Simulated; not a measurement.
# The ZnS/CdS superlattice along [001]: levels across the interface, part 2 of 2

Wanted: how the levels line up in the ZnS/CdS superlattice along [001]. Spin–orbit coupling is left out of the bands throughout.

DFT, LDA, plane-wave PAW, scalar-relativistic; PAW set soft_1.

So far: Starting point; Relaxation; Layer-resolved bands, DOS and potential.

## 3. Layer-resolved bands, DOS and potential (continued)

The planar mean, electrostatic potential oscillates, so the rows of the table below give means over windows of 1 Å about each position, cut where the curve ends. Its first 14 maxima inside the range that stand out by 2 % of the span (Å: eV): 0.7: -2.69, 1.9: -2.68, 3.3: -2.69, 4.4: -2.69, 5.9: -2.69, 7.0: -2.70, 8.4: -2.70, 9.7: -0.993, 11.4: -0.974, 12.8: -0.963, 14.6: -0.960, 16.0: -0.947, 17.7: -0.980, 19.1: -0.948. Its first 14 minima: 1.3: -3.48, 2.6: -5.43, 3.9: -3.48, 5.1: -5.43, 6.4: -3.49, 7.7: -5.42, 9.0: -3.25, 10.6: -3.52, 12.1: -2.98, 13.7: -3.51, 15.3: -2.98, 16.8: -3.50, 18.4: -2.97, 20.0: -3.51.

From the valence-band maximum. Table of planar mean, electrostatic potential by z; means over each step:

z (Å), planar mean, electrostatic potential (eV) and a bar from the least value:
```
        0      -4.27 #
        1      -3.13 ##############
        2      -3.56 #########
        3      -3.78 #######
        4      -3.16 ##############
        5      -4.37 
        6      -3.16 ##############
        7      -3.27 #############
        8      -4.16 ##
        9      -2.89 #################
       10      -1.97 ###########################
       11      -2.27 ########################
       12      -2.47 ######################
       13      -1.80 #############################
       14      -2.52 #####################
       15      -2.28 ########################
       16      -1.74 ##############################
       17      -2.74 ###################
       18      -2.07 ##########################
       19      -1.80 #############################
       20      -2.87 #################
       21      -1.96 ############################
       22      -3.11 ##############
```

Shapes are the site's partial DOS without matrix elements, which overweights lines from ligand s bands. Table of intensity by emission energy less the core level's binding energy, zero at the valence-band maximum; read off at these points; values in % of the unpolarised maximum:

| emission energy less the core level's binding energy (eV) | Zn L-alpha | S K-beta | S K-beta, E along x | S K-beta, E along y | S K-beta, E along z | S L2,3 |
| --- | --- | --- | --- | --- | --- | --- |
| -15.00 | 0.640 | 0.472 | 0.467 | 0.467 | 0.483 | 5.11 |
| -14.50 | 0.751 | 0.534 | 0.528 | 0.528 | 0.545 | 7.92 |
| -14.00 | 0.911 | 0.617 | 0.611 | 0.611 | 0.630 | 13.8 |
| -13.50 | 1.16 | 0.737 | 0.729 | 0.730 | 0.751 | 27.9 |
| -13.00 | 1.54 | 0.892 | 0.885 | 0.885 | 0.907 | 59.4 |
| -12.50 | 1.95 | 1.02 | 1.01 | 1.01 | 1.04 | 98.2 |
| -12.00 | 2.05 | 1.08 | 1.07 | 1.07 | 1.12 | 72.6 |
| -11.50 | 2.01 | 1.17 | 1.15 | 1.15 | 1.21 | 30.9 |
| -11.00 | 2.17 | 1.34 | 1.31 | 1.31 | 1.40 | 14.7 |
| -10.50 | 2.56 | 1.62 | 1.58 | 1.58 | 1.71 | 8.42 |
| -10.00 | 3.21 | 2.07 | 2.00 | 2.00 | 2.20 | 5.47 |
| -9.50 | 4.25 | 2.83 | 2.71 | 2.72 | 3.07 | 3.90 |
| -9.00 | 5.97 | 4.34 | 4.10 | 4.10 | 4.81 | 3.03 |
| -8.50 | 9.05 | 7.59 | 7.10 | 7.11 | 8.58 | 2.71 |
| -8.00 | 15.2 | 11.9 | 11.3 | 11.3 | 13.1 | 3.28 |
| -7.50 | 28.8 | 12.7 | 12.3 | 12.3 | 13.4 | 5.05 |
| -7.00 | 60.9 | 14.8 | 14.9 | 14.9 | 14.7 | 5.89 |
| -6.50 | 98.1 | 17.8 | 18.1 | 18.1 | 17.3 | 4.28 |
| -6.39 | 99.9 | 17.7 | 17.9 | 17.9 | 17.3 | 4.38 |
| -6.00 | 80.4 | 17.0 | 16.9 | 16.9 | 17.2 | 4.86 |
| -5.50 | 40.1 | 22.4 | 22.0 | 22.0 | 23.3 | 3.11 |
| -5.00 | 21.2 | 35.0 | 33.7 | 33.7 | 37.6 | 4.28 |
| -4.50 | 13.3 | 40.9 | 39.3 | 39.3 | 44.1 | 5.62 |
| -4.00 | 9.06 | 40.0 | 39.6 | 39.6 | 40.7 | 5.67 |
| -3.50 | 6.80 | 46.0 | 46.0 | 46.0 | 46.1 | 4.94 |
| -3.00 | 5.68 | 66.1 | 66.6 | 66.6 | 65.1 | 4.11 |
| -2.50 | 4.94 | 86.1 | 86.3 | 86.3 | 85.9 | 3.54 |
| -2.00 | 4.38 | 98.2 | 97.0 | 97.0 | 100 | 2.88 |
| -1.69 | 4.06 | 99.9 | 99.5 | 99.5 | 101 | 2.35 |
| -1.50 | 3.85 | 98.4 | 98.5 | 98.5 | 98.3 | 1.93 |
| -1.00 | 3.14 | 82.3 | 84.4 | 84.4 | 78.1 | 1.27 |
| -0.50 | 2.25 | 52.5 | 56.3 | 56.2 | 45.1 | 0.763 |
| 0.00 | 1.50 | 23.6 | 25.7 | 25.6 | 19.6 | 0.347 |
| 0.50 | 1.10 | 10.4 | 11.0 | 11.0 | 9.18 | 0.277 |
| 1.00 | 0.891 | 6.07 | 6.31 | 6.31 | 5.61 | 0.244 |

Window up to 5.8 eV. Shell moments, by row:

| element | shell | occupied states an atom | centre of occupied part (eV) | rms width of occupied part (eV) | centre up to the window's top (eV) | rms width up to the window's top (eV) |
| --- | --- | --- | --- | --- | --- | --- |
| Zn | 4s | 0.7357 | -7.351 | 3.852 | -0.9296 | 6.436 |
| Zn | 3d | 9.976 | -6.276 | 1.081 | -6.266 | 1.129 |
| S | 3s | 1.848 | -11.53 | 2.599 | -10.54 | 4.516 |
| S | 3p | 5.197 | -2.861 | 1.926 | -2.205 | 2.784 |
| Cd | 5s | 0.7815 | -6.456 | 3.758 | -0.5591 | 5.779 |
| Cd | 5p* | 0.2241 | -2.747 | 1.931 | 3.912 | 2.527 |
| Cd | 4d | 9.97 | -7.575 | 1.327 | -7.56 | 1.392 |
| Zn | 4p* | 0.2065 | -2.65 | 1.678 | 3.978 | 2.41 |

Shapes are the site's partial DOS without matrix elements, which overweights lines from ligand s bands. Emission peaks, by row:

| line | energy (eV) | height (%) |
| --- | --- | --- |
| Zn L-alpha | -6.369 | 100 |
| S K-beta | -6.519 | 17.81 |
| S K-beta | -4.419 | 40.98 |
| S K-beta | -1.719 | 100 |
| S K-beta, E along x | -6.519 | 18.07 |
| S K-beta, E along x | -1.669 | 99.53 |
| S K-beta, E along y | -6.519 | 18.08 |
| S K-beta, E along y | -1.669 | 99.52 |
| S K-beta, E along z | -4.519 | 44.14 |
| S K-beta, E along z | -1.819 | 101.4 |
| S L2,3 | -12.42 | 100 |
| S L2,3 | -7.119 | 6.083 |
| S L2,3 | -4.219 | 5.87 |

The broadened DOS, unweighted empty DOS by E, zero at the valence-band maximum; read off at these points:

| E (eV) | broadened DOS, unweighted empty DOS (states/eV/cell) |
| --- | --- |
| -0.94 | 0 |
| -0.74 | 0 |
| -0.64 | 0 |
| -0.44 | 0 |
| -0.24 | 0 |
| -0.14 | 0 |
| -0.04 | 0 |
| 0.06 | 0 |
| 0.26 | 0 |
| 0.36 | 0 |
| 0.56 | 1.9e-4 |
| 0.76 | 0.00191 |
| 0.86 | 0.00467 |
| 1.06 | 0.0173 |
| 1.26 | 0.0427 |
| 1.36 | 0.0641 |
| 1.56 | 0.135 |
| 1.76 | 0.221 |
| 1.86 | 0.259 |
| 2.06 | 0.353 |
| 2.26 | 0.534 |
| 2.46 | 0.954 |
| 2.56 | 1.31 |
| 2.76 | 2.28 |
| 2.96 | 3.49 |
| 3.06 | 4.12 |
| 3.26 | 5.52 |
| 3.46 | 7.51 |
| 3.56 | 8.48 |
| 3.76 | 9.63 |
| 3.96 | 9.94 |
| 4.06 | 9.96 |
| 4.26 | 9.97 |
| 4.46 | 9.81 |
| 4.56 | 9.51 |
| 4.76 | 8.59 |
| 4.96 | 8.02 |
| 5.06 | 8.15 |
| 5.26 | 9.20 |

The spectra weight each projected shell by its atomic cross section (Dirac–Hartree–Slater) and angular factor, for unpolarised light with the analyser at 54.7° from the beam. Broadening, on top of any smearing of the DOS itself: a Gaussian of 0.35 eV and a Lorentzian of 0.2 eV plus 0.08 times the binding energy (full widths), Fermi edge at 300 K. Curves are cut 10 eV under the photon energy, above any shell that the free atom's threshold puts out of reach, or at the lower edge of the window: 11.2 eV at 21.2 eV, 15.2 eV at 150 eV, 15.2 eV at 1486.7 eV, 15.2 eV at 5414.7 eV and 15.2 eV at 9251.7 eV. A star in tables and legends marks shells that hold the states left over by the projection (1.1 % of the filled ones), a stand-in for orbitals that the files don't project on. Dipole terms alone, which is rough above 3 keV; no background, satellites or final-state effects.

How the area divides among the shells (%):

| shell | 21.2 eV | 150 eV | 1486.7 eV | 5414.7 eV | 9251.7 eV |
| --- | --- | --- | --- | --- | --- |
| Zn 4s | 0.0 | 0.2 | 0.7 | 2.6 | 4.5 |
| Zn 3d | 15.8 | 78.7 | 25.3 | 10.4 | 6.5 |
| S 3s | 0.0 | 3.8 | 8.3 | 20.6 | 29.0 |
| S 3p | 45.6 | 11.4 | 6.1 | 4.8 | 4.1 |
| Cd 5s | 0.0 | 0.1 | 0.7 | 3.2 | 6.2 |
| Cd 4d | 38.3 | 5.8 | 58.9 | 58.1 | 49.2 |

Regions along c: ZnS middle from 2.6 to 6.6 Å, CdS middle from 13.8 to 18.1 Å.

The largest force component on a free atom is 0.020 eV/Å, so the atoms are at rest for these settings too.

## 4. An end member: ZnS

System of this step: ZnS. Symmetry: F-43m, No. 216, cubic system. Conventional cell: a = 5.404 Å, b = 5.404 Å, c = 5.404 Å, α = 90.00°, β = 90.00°, γ = 90.00°. Nearest to Zn lie 4 S at 2.34 Å. Nearest to S lie 4 Zn at 2.34 Å. Farther neighbours and most contacts between anions are not listed.

The pure end member fixes one end of the scale.

input.yaml

```yaml
crystal:
  lattice:
    - [3.8212050455, 0.0, 0.0]
    - [0.0, 3.8212050455, 0.0]
    - [0.0, 0.0, 5.404]
  atoms:
    - { symbol: Zn, position: [0.0, 0.0, 0.0] }
    - { symbol: S, position: [0.5, 0.0, 0.25] }
    - { symbol: Zn, position: [0.5, 0.5, 0.5] }
    - { symbol: S, position: [0.0, 0.5, 0.75] }
kpoints:
  mp_grid: { grid: [8, 8, 6] }
scf:
  occupations: { method: fermi_dirac, width: 0.02 }
  n_extra_bands: 8
hamiltonian:
  xc: lda
  pseudopotentials: { kind: paw, paw: { folder: soft_1 }, xc_functional: pbe }
output:
  forces: true
  stress: true
  write_potential: true
  volumetric_format: []
  dos:
    projected: true
    de: 0.05
    e_range: [-30, 12]
    nscf_kmesh: { grid: [12, 12, 8] }
```

Command:

```sh
$ dft run input.yaml --threads 4 --pin off --max-ram 11264MiB --backend cpu --events-out ev --progress --plain --runs-dir out
```

Run time: 5.4 s. Hardware: 4 threads of Intel Xeon Platinum 8488C (Sapphire Rapids), shared host; peak memory 0.48 GiB; 21 s of CPU time.

Numbers from this step:

- free energy: -8234.8158 eV
- Fermi energy: 6.429 eV
- symmetry operations: 16
- pressure: -4.555 GPa
- gap on the k-mesh: 1.853 eV
- share of occupied states in no projected shell: 0.0111 of the occupied states in the window

From the valence-band maximum. The planar mean, electrostatic potential by z:

| z (Å) | planar mean, electrostatic potential (eV) |
| --- | --- |
| 0.00 | -5.13 |
| 0.14 | -4.85 |
| 0.41 | -3.12 |
| 0.54 | -2.24 |
| 0.68 | -1.81 |
| 0.95 | -2.31 |
| 1.08 | -2.75 |
| 1.22 | -3.02 |
| 1.49 | -3.02 |
| 1.62 | -2.75 |
| 1.76 | -2.31 |
| 2.03 | -1.81 |
| 2.16 | -2.24 |
| 2.30 | -3.12 |
| 2.57 | -4.85 |
| 2.70 | -5.13 |
| 2.97 | -4.11 |
| 3.11 | -3.12 |
| 3.24 | -2.24 |
| 3.51 | -1.91 |
| 3.65 | -2.31 |
| 3.78 | -2.75 |
| 4.05 | -3.08 |
| 4.19 | -3.02 |
| 4.32 | -2.75 |
| 4.59 | -1.91 |
| 4.73 | -1.81 |
| 4.86 | -2.24 |
| 5.13 | -4.11 |
| 5.27 | -4.85 |

Recipe: projected DOS times atomic cross section and asymmetry factor (unpolarised light, 45° from the beam), occupied states only, Fermi edge at 300 K, a Lorentzian width of 0.2 eV growing by 0.03 eV per eV of binding energy, and a resolution of 0.2 eV. Curves are cut 10 eV under the photon energy, above any shell that the free atom's threshold puts out of reach, or at the lower edge of the window: 11 eV at 21.2 eV, 14.6 eV at 100 eV, 14.6 eV at 1486.7 eV, 14.6 eV at 5950 eV and 14.6 eV at 9251.7 eV. Matrix elements of the solid and inelastic losses aren't modelled, nor non-dipole terms, which matter above 3 keV.

Share of each shell in the spectrum's area (%), by photon energy:

| shell | 21.2 eV | 100 eV | 1486.7 eV | 5950 eV | 9251.7 eV |
| --- | --- | --- | --- | --- | --- |
| Zn 4s | 0.1 | 0.2 | 1.8 | 10.1 | 15.2 |
| Zn 3d | 47.2 | 90.9 | 77.8 | 41.4 | 27.5 |
| S 3s | 0.0 | 2.0 | 11.0 | 38.1 | 48.4 |
| S 3p | 52.5 | 6.9 | 9.3 | 10.0 | 8.6 |

Cross sections used, in Mb an electron:

| shell | 21.2 eV | 100 eV | 1486.7 eV | 5950 eV | 9251.7 eV |
| --- | --- | --- | --- | --- | --- |
| Zn 4s | 0.018 | 0.026 | 4.0e-4 | 2.2e-5 | 7.9e-6 |
| Zn 3d | 0.39 | 0.78 | 0.0011 | 5.4e-6 | 8.4e-7 |
| S 3s | - | 0.12 | 9.8e-4 | 3.4e-5 | 1.0e-5 |
| S 3p | 1.1 | 0.13 | 2.5e-4 | 2.5e-6 | 5.0e-7 |

## 5. An end member: CdS

System of this step: CdS. Symmetry: I-4m2, No. 119, tetragonal system. The conventional cell has a = 3.821 Å, b = 3.821 Å, c = 6.305 Å, α = 90.00°, β = 90.00°, γ = 90.00°. Nearest to Cd lie 4 S at 2.48 Å. Nearest to S lie 4 Cd at 2.48 Å. Farther neighbours and most contacts between anions are not listed.

input.yaml, the sections that differ from step 4:

```yaml
crystal:
  lattice:
    - [3.8212050455, 0.0, 0.0]
    - [0.0, 3.8212050455, 0.0]
    - [0.0, 0.0, 6.3049]
  atoms:
    - { symbol: Cd, position: [0.0, 0.0, 0.0] }
    - { symbol: S, position: [0.5, 0.0, 0.25] }
    - { symbol: Cd, position: [0.5, 0.5, 0.5] }
    - { symbol: S, position: [0.0, 0.5, 0.75] }
# kpoints, scf, hamiltonian, output: as in step 4
```

Elapsed: 8 s, on 4 threads; peak memory 0.55 GiB.

This step gave:

- free energy: -17977.2714 eV
- Fermi energy: 8.302 eV
- pressure: 1.775 GPa
- gap on the k-mesh: 0.7653 eV
- share of occupied states in no projected shell: 0.0116 of the occupied states in the window

The DOS has structure finer than the step of the table below, so its rows give means over 0.5 eV, whole bins alone (the curve runs from -14.5 to 6.62 eV). Peaks (eV: height): total -12.38: 14.4, -8.08: 33.7, -7.68: 42.4; Cd 4d -8.08: 30.8, -7.68: 41.8; S 3p -8.08: 2.75, -4.68: 1.91, -1.48: 3.59, 5.52: 0.558; S 3s -12.38: 12.0; Cd 5s -12.48: 0.875, -4.18: 0.840, 3.52: 1.07, 5.52: 0.677.

* holds the states left over by the projection beside any projected weight of its own. DOS against E, zero at the valence-band maximum; means over each step; values in states/eV/cell:

| E (eV) | total | Cd 4d | S 3p | S 3s | Cd 5s | Cd 5p* |
| --- | --- | --- | --- | --- | --- | --- |
| -13.5 | 0 | 0 | 0 | 0 | 0 | 0 |
| -13.0 | 0.535 | 0.0132 | 0.00102 | 0.369 | 0.150 | 2.7e-4 |
| -12.5 | 6.89 | 0.646 | 0.0121 | 5.59 | 0.614 | 0.00747 |
| -12.0 | 0.573 | 0.0735 | 5.5e-4 | 0.485 | 0.0109 | 6.4e-4 |
| -11.5 | 0 | 0 | 0 | 0 | 0 | 0 |
| -11.0 | 0 | 0 | 0 | 0 | 0 | 0 |
| -10.5 | 0 | 0 | 0 | 0 | 0 | 0 |
| -10.0 | 0 | 0 | 0 | 0 | 0 | 0 |
| -9.5 | 0 | 0 | 0 | 0 | 0 | 0 |
| -9.0 | 0 | 0 | 0 | 0 | 0 | 0 |
| -8.5 | 0.483 | 0.436 | 0.0443 | 1.4e-4 | 0.00183 | 5.6e-4 |
| -8.0 | 21.3 | 19.8 | 1.35 | 0.0196 | 0.111 | 0.0307 |
| -7.5 | 14.6 | 14.1 | 0.177 | 0.145 | 0.111 | 0.0223 |
| -7.0 | 3.62 | 3.15 | 0.0539 | 0.342 | 0.0609 | 0.0142 |
| -6.5 | 0 | 0 | 0 | 0 | 0 | 0 |
| -6.0 | 0 | 0 | 0 | 0 | 0 | 0 |
| -5.5 | 0.00177 | 1.5e-4 | 9.7e-4 | 0 | 6.3e-4 | 1.2e-5 |
| -5.0 | 1.03 | 0.0442 | 0.657 | 0.0197 | 0.297 | 0.0129 |
| -4.5 | 2.94 | 0.146 | 1.87 | 0.0923 | 0.790 | 0.0417 |
| -4.0 | 1.92 | 0.157 | 1.17 | 0.0993 | 0.465 | 0.0300 |
| -3.5 | 0.910 | 0.0894 | 0.565 | 0.0752 | 0.158 | 0.0216 |
| -3.0 | 2.02 | 0.137 | 1.62 | 0.0613 | 0.112 | 0.0925 |
| -2.5 | 3.18 | 0.205 | 2.66 | 0.0524 | 0.102 | 0.153 |
| -2.0 | 3.78 | 0.254 | 3.24 | 0.0366 | 0.0680 | 0.179 |
| -1.5 | 3.81 | 0.269 | 3.31 | 0.0256 | 0.0428 | 0.162 |
| -1.0 | 2.87 | 0.210 | 2.52 | 0.0142 | 0.0228 | 0.0987 |
| -0.5 | 1.39 | 0.107 | 1.23 | 0.00762 | 0.0117 | 0.0336 |
| 0.0 | 0.159 | 0.0134 | 0.142 | 3.0e-4 | 4.6e-4 | 0.00219 |
| 0.5 | 0 | 0 | 0 | 0 | 8.1e-6 | 0 |
| 1.0 | 0.00966 | 8.1e-5 | 0.00141 | 0.00270 | 0.00535 | 1.1e-4 |
| 1.5 | 0.0654 | 6.9e-4 | 0.0149 | 0.0151 | 0.0334 | 0.00128 |
| 2.0 | 0.166 | 0.00136 | 0.0418 | 0.0324 | 0.0837 | 0.00632 |
| 2.5 | 0.626 | 0.00261 | 0.136 | 0.0824 | 0.310 | 0.0944 |
| 3.0 | 1.45 | 0.00530 | 0.282 | 0.124 | 0.615 | 0.428 |
| 3.5 | 2.66 | 0.00982 | 0.448 | 0.125 | 0.911 | 1.16 |
| 4.0 | 2.21 | 0.00873 | 0.414 | 0.0619 | 0.757 | 0.970 |
| 4.5 | 1.78 | 0.00635 | 0.320 | 0.0262 | 0.510 | 0.916 |
| 5.0 | 2.15 | 0.00716 | 0.325 | 0.0130 | 0.418 | 1.39 |
| 5.5 | 3.52 | 0.00927 | 0.368 | 0.0134 | 0.417 | 2.71 |
| 6.0 | 1.97 | 0.00387 | 0.105 | 0.00741 | 0.106 | 1.75 |

From the valence-band maximum. The planar mean, electrostatic potential by z:

| z (Å) | planar mean, electrostatic potential (eV) |
| --- | --- |
| 0.00 | -3.57 |
| 0.14 | -3.40 |
| 0.28 | -2.94 |
| 0.56 | -1.66 |
| 0.70 | -1.09 |
| 0.84 | -0.87 |
| 0.98 | -1.18 |
| 1.12 | -1.89 |
| 1.40 | -2.88 |
| 1.54 | -2.99 |
| 1.68 | -2.95 |
| 1.82 | -2.75 |
| 1.96 | -2.25 |
| 2.10 | -1.51 |
| 2.38 | -0.920 |
| 2.52 | -1.35 |
| 2.66 | -1.99 |
| 2.80 | -2.65 |
| 2.94 | -3.20 |
| 3.22 | -3.52 |
| 3.36 | -3.20 |
| 3.50 | -2.65 |
| 3.64 | -1.99 |
| 3.78 | -1.35 |
| 4.06 | -0.957 |
| 4.20 | -1.51 |
| 4.34 | -2.25 |
| 4.48 | -2.75 |
| 4.62 | -2.95 |
| 4.76 | -2.99 |
| 5.04 | -2.55 |
| 5.18 | -1.89 |
| 5.32 | -1.18 |
| 5.46 | -0.87 |
| 5.60 | -1.09 |
| 5.88 | -2.32 |
| 6.02 | -2.94 |
| 6.16 | -3.40 |

Recipe: projected DOS times atomic cross section and asymmetry factor (unpolarised light, 45° from the beam), occupied states only, Fermi edge at 77 K, a Lorentzian width of 0.2 eV growing by 0.08 eV per eV of binding energy, and a resolution of 0.1 eV. Curves are cut 10 eV under the photon energy, above any shell that the free atom's threshold puts out of reach, or at the lower edge of the window: 11.2 eV at 21.2 eV, 14.5 eV at 150 eV, 14.5 eV at 1486.7 eV and 14.5 eV at 8047.8 eV. Matrix elements of the solid and inelastic losses aren't modelled, nor non-dipole terms, which matter above 3 keV.

Share of each shell in the spectrum's area (%), by photon energy:

| shell | 21.2 eV | 150 eV | 1486.7 eV | 8047.8 eV |
| --- | --- | --- | --- | --- |
| Cd 5s | 0.0 | 0.9 | 0.9 | 6.2 |
| Cd 4d | 68.9 | 50.3 | 88.7 | 74.3 |
| S 3s | 0.0 | 11.6 | 5.6 | 15.9 |
| S 3p | 30.9 | 37.0 | 4.7 | 3.2 |

Cross sections used, in Mb an electron:

| shell | 21.2 eV | 150 eV | 1486.7 eV | 8047.8 eV |
| --- | --- | --- | --- | --- |
| Cd 5s | 0.0084 | 0.012 | 3.6e-4 | 1.4e-5 |
| Cd 4d | 0.96 | 0.037 | 0.0026 | 1.1e-5 |
| S 3s | - | 0.067 | 9.8e-4 | 1.5e-5 |
| S 3p | 1.1 | 0.071 | 2.5e-4 | 8.4e-7 |

## 6. What came out

In words: No offset is given: the bulk runs kept a spacing along [001] that differs by 4.5 % from that of the relaxed layers, so they aren't the layers' strain state. A full set of core levels wasn't obtained in this session. At 21.2 eV the valence spectrum has its highest listed peaks within 10.8 eV at 1.7 eV (S 3p), 4.8 eV (S 3p), 6.6 eV (Zn 3d) and 7.7 eV (Cd 4d). At 1486.7 eV the valence spectrum has its highest listed peaks within 13 eV at 6.6 eV (Zn 3d) and 7.7 eV (Cd 4d). The shell named is the one with most of the intensity, cross sections included, not always the one with most states there. In the main run, from 1486.7 eV towards hard X-rays the S 3s share grows by 21 points, as its cross section falls more slowly with photon energy than those of the shells it gains on. Semilocal functionals put filled localised shells such as Zn 3d too near the top of the filled states. Spin–orbit coupling is left out, which matters for the heavy atoms here.

[Logs are printed without paths, hosts, clocks, repeated set-up lines and the standing remarks that a program may print on its own settings, such as how far it seeks lower states.]

[Hosts, paths, dates, database ids (printed as entryN), source tags and the programs' standing remarks are cut or masked in the printed files.]

[Maps of the electrostatic potential energy from the program leave out the sawtooth potential of an applied field or a dipole correction, so their vacuum need not be flat; work functions include it.]
